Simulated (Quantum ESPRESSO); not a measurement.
# InP (F-43m): potentials for phonons, part 3 of 3

Wanted: the same phonon run on InP (F-43m) at several levels.

Quantum ESPRESSO 7.5; DFT LDA, scalar-relativistic, plane waves, PseudoDojo norm-conserving pseudopotentials.

So far. Step 6 (Zone-centre analysis): The rule moves no optical mode by more than 0.1 cm⁻¹. Step 7 (Modes along a direction of q (1 0 0)): The field moves one mode, from 304 to 334 cm⁻¹; the others stay. The relaxed cell has a = 5.815 Å (conventional setting).

The database entry behind the starting cell differs from later determinations by our own check (0.1 to 0.3 % short, probably kX units), so it need not match the best structure at ambient conditions.

## (10) Zone-centre response, LDA, JTH PAW

Level of this step: DFT LDA, scalar-relativistic, plane waves, JTH PAW pseudopotentials (Quantum ESPRESSO).

It starts from a fresh copy of the ground state of step 9.

File ph.in:

```
phonons
&INPUTPH
  prefix = 'x'
  outdir = './tmp'
  fildyn = 'g.dyn'
  tr2_ph = 1.0d-18
  epsil  = .true.
/
0.000000000000 0.000000000000 0.000000000000
```

On the command line:

```bash
$ OMP_NUM_THREADS=1 mpirun -n 16 ph.x -nk 16 -in ph.in > ph.out
```

Output:

```text
[banners, grids, parts of the stress and lines that vanish by symmetry left out]
[banner, memory and clock lines left out]
Program PHONON v.7.5

[...]
Exchange-correlation= PW
                           (   1   4   0   0   0   0   0)
[...]
kinetic-energy cut-off    =      40.0000  Ry
     charge density cut-off    =     200.0000  Ry
     convergence threshold     =      1.0E-18
[...]
Exchange-correlation= PW
                           (   1   4   0   0   0   0   0)
[...]
q = (   0.0000000   0.0000000   0.0000000 )
     25 Sym.Ops. (with q -> -q+G )
     G cutoff =  305.8776  (  15905 G-vectors)     FFT grid: ( 36, 36, 36)
     G cutoff =  244.7021  (  11311 G-vectors)  smooth grid: ( 32, 32, 32)
     number of k points=    72
[...]
Mode symmetry, T_d (-43m)  point group:
[...]
Dielectric constant
[...]
End of electric fields calculation
          Dielectric constant in cartesian axis
[...]
Ey  (       -0.00000        2.48268       -0.00000 )
      Ez  (       -0.00000        0.00000        2.48268 )
           atom    2  P     Mean Z*:       -2.49769
      Ex  (       -2.49769       -0.00000       -0.00000 )
      Ey  (        0.00000       -2.49769       -0.00000 )
      Ez  (       -0.00000       -0.00000       -2.49769 )
          Effective charges Sum: Mean:       -0.01501
[...]
Effective charges (d Force / dE) in cartesian axis with asr applied:
           atom    1  In    Mean Z*:        2.49018
[...]
atom    2  P     Mean Z*:       -2.49018
[...]
q = (    0.000000000   0.000000000   0.000000000 )
[...]
freq (    1) =       0.049272 [THz] =       1.643539 [cm-1]
     freq (    2) =       0.049272 [THz] =       1.643539 [cm-1]
     freq (    3) =       0.049272 [THz] =       1.643539 [cm-1]
     freq (    4) =       9.166048 [THz] =     305.746460 [cm-1]
     freq (    5) =       9.166048 [THz] =     305.746460 [cm-1]
     freq (    6) =       9.166048 [THz] =     305.746460 [cm-1]
[...]
Mode symmetry, T_d (-43m)  point group:
     freq (   1-   3) =          1.6  [cm-1]   --> T_2  G_15 P_4   I+R
     freq (   4-   6) =        305.7  [cm-1]   --> T_2  G_15 P_4   I+R
```

It took 32 s on 16 MPI ranks of Intel Xeon 6975P-C (Granite Rapids), shared host; 8.4 min of CPU time.

Read from the output:

```
miss of the charge sum rule                                       : 0.01501 e
largest acoustic frequency at the zone centre before the sum rule : 1.64 cm⁻¹
highest optical zone-centre mode (no LO-TO term)                  : 305.8 cm⁻¹
lowest optical zone-centre mode                                   : 305.8 cm⁻¹
mean high-frequency dielectric constant                           : 13.26
largest Born charge in size (third of the trace)                  : 2.498 e
```

Born charge (rows field, columns displacement), before the sum rule (e), principal values of the symmetric part by kind of site:

```
atom  atoms with these values    low  middle   high   mean
 In1                        1   2.48    2.48   2.48   2.48
  P2                        1  -2.50   -2.50  -2.50  -2.50
```

In full for In1:

```
2.48 0.00 0.00
0.00 2.48 0.00
0.00 0.00 2.48
```

The acoustic modes at Γ come out as far as 1.6 cm⁻¹ from zero, where they should vanish, a small numerical error; the Born charges miss their sum rule by 0.015 e, which is good.

## (11) Zone-centre analysis, LDA, JTH PAW

File dynmat.in:

```
&INPUT
  fildyn = 'g.dyn'
  asr    = 'simple'
  fileig = 'dynmat.eig'
  lperm  = .true.
/
```

On the command line:

```bash
$ dynmat.x -in dynmat.in > dynmat.out
```

Output:

```text
[banners, grids, parts of the stress and lines that vanish by symmetry left out]
[banner, memory and clock lines left out]
Program DYNMAT v.7.5

     Reading Dynamical Matrix from file g.dyn
     ...Force constants read
     ...epsilon and Z* read
     A direction for q was not specified:TO-LO splitting will be absent

     Polarizability (A^3 units)
     multiply by 0.196650 for Clausius-Mossotti correction
        47.943163    0.000000    0.000000
         0.000000   47.943163   -0.000000
[...]
IR activities are in (D/A)^2/amu units

# mode   [cm-1]    [THz]      IR
    1     -0.00   -0.0000    0.0000
    2     -0.00   -0.0000    0.0000
    3     -0.00   -0.0000    0.0000
    4    305.75    9.1661    5.8649
    5    305.75    9.1661    5.8649
    6    305.75    9.1661    5.8649

Electronic dielectric permittivity tensor (relative, adimensional)
[...]
... with zone-center polar mode contributions
[...]
0.000000   15.977503    0.000000
         0.000000    0.000000   15.977503
```

The job ended after 0.66 s (1 thread).

Read from the output:

* mean static dielectric constant: 15.98

Unit eigenvectors of the mass-weighted matrix after the sum rule; no LO-TO term. The modes at Γ (shares of kinetic energy by element, %):

| mode | frequency (cm⁻¹) | symmetry | In % | P % |
| --- | --- | --- | --- | --- |
| 1 | 0.0 | acoustic | 79 | 21 |
| 2 | 0.0 | acoustic | 79 | 21 |
| 3 | 0.0 | acoustic | 79 | 21 |
| 4 | 305.8 | T2 | 21 | 79 |
| 5 | 305.8 | T2 | 21 | 79 |
| 6 | 305.8 | T2 | 21 | 79 |

With LDA and JTH PAW the highest optical mode lies at 306 cm⁻¹, +0.5 % from the first level, in a cell 0.4 % smaller.

## (12) The ladder

Simple sum rule. Levels:

```
functional                  potentials  ecutwfc (Ry)    k mesh  volume (Å³/atom)  pressure (GPa)  gap (eV)  optical mode 1 (cm⁻¹)  optical mode 2 (cm⁻¹)  optical mode 3 (cm⁻¹)  mean ε∞  CPU time (s)
       LDA  PseudoDojo norm-conserving            70  12x12x12             24.68               0     0.595                  304.2                  304.2                  304.2    13.17          1335
       LDA                     JTH PAW            40  12x12x12             24.58           -0.01     0.592                  305.8                  305.8                  305.8    13.26         556.7
```

## (13) Summary of results

* space group after relaxation: F-43m
* volume per atom: 24.7 Å³
* gap on the k-mesh: 0.595 eV
* highest optical zone-centre mode (no LO-TO term): 304.2 cm⁻¹
* highest mode moved by the LO-TO term (probably not converged in the k mesh): 334.1 cm⁻¹
* mean high-frequency dielectric constant (probably not converged in the k mesh): 13.2
* largest Born charge in size (third of the trace) (probably not converged in the k mesh): 2.49 e
* mean static dielectric constant (probably not converged in the k mesh): 15.9
* imaginary optical modes at the zone centre, first level (no q mesh in this session): none
* highest listed optical mode, LDA with PseudoDojo NC: 304.2 cm⁻¹
* highest listed optical mode, LDA with JTH PAW: 305.8 cm⁻¹

What this shows: Counted from their means, the levels span 0.4 % in volume and 0.5 % in the highest listed mode, with one functional throughout. Left out of this account: PBE+D3(BJ) with GBRV ultrasoft, since it is gradient-corrected and no frozen-mode check or second program bears its response out; PBE with PseudoDojo NC, since it is gradient-corrected and no frozen-mode check or second program bears its response out; Wu-Cohen GGA with GBRV ultrasoft, since it is gradient-corrected and no frozen-mode check or second program bears its response out; vdW-DF-cx with GBRV ultrasoft, since it is gradient-corrected and no frozen-mode check or second program bears its response out. What is said of the levels holds for those shown. At the LDA level the optical modes of InP (F-43m) at the zone centre (no LO-TO term) lie at 304 cm⁻¹. Along the directions run, the highest mode that the macroscopic field moves lies at 334 cm⁻¹. Lattice motion raises the mean dielectric constant from 13.17 to 15.89. ε∞, the Born charges and what follows from them are probably not converged in the k mesh. The Lyddane-Sachs-Teller relation holds: (ωLO/ωTO)² is 1.21 and ε₀/ε∞ is 1.21. These are harmonic frequencies at zero temperature: anharmonic shifts and linewidths and thermal expansion are left out.

Comparison with the measured values:

```
                   quantity  measured  LDA PseudoDojo norm-conserving, Quantum ESPRESSO  LDA JTH, Quantum ESPRESSO
Raman mode, TO, bulk (cm⁻¹)       306                                      304 (-0.6 %)               306 (-0.1 %)
```

Measured values from pmc:7414113 (2020).

How well it matches: The Raman mode is off by -0.6 % at LDA PseudoDojo norm-conserving, Quantum ESPRESSO: good agreement. Of the levels listed, nearest comes LDA JTH, Quantum ESPRESSO (-0.1 %). The grades are ours: good and fair within 3 and 7 % for the Raman mode. Zero-point motion and thermal expansion are not in the computed Raman mode. Limits of convergence are named above.

[Host names and launcher messages were left out of these logs when they were recorded.]

[Logs are printed without paths, hosts, clocks, repeated set-up lines and the standing remarks that a program may print on its own settings, such as how far it seeks lower states.]

[Hosts, paths, dates, database ids (printed as entryN), source tags and the programs' standing remarks are cut or masked in the printed files.]
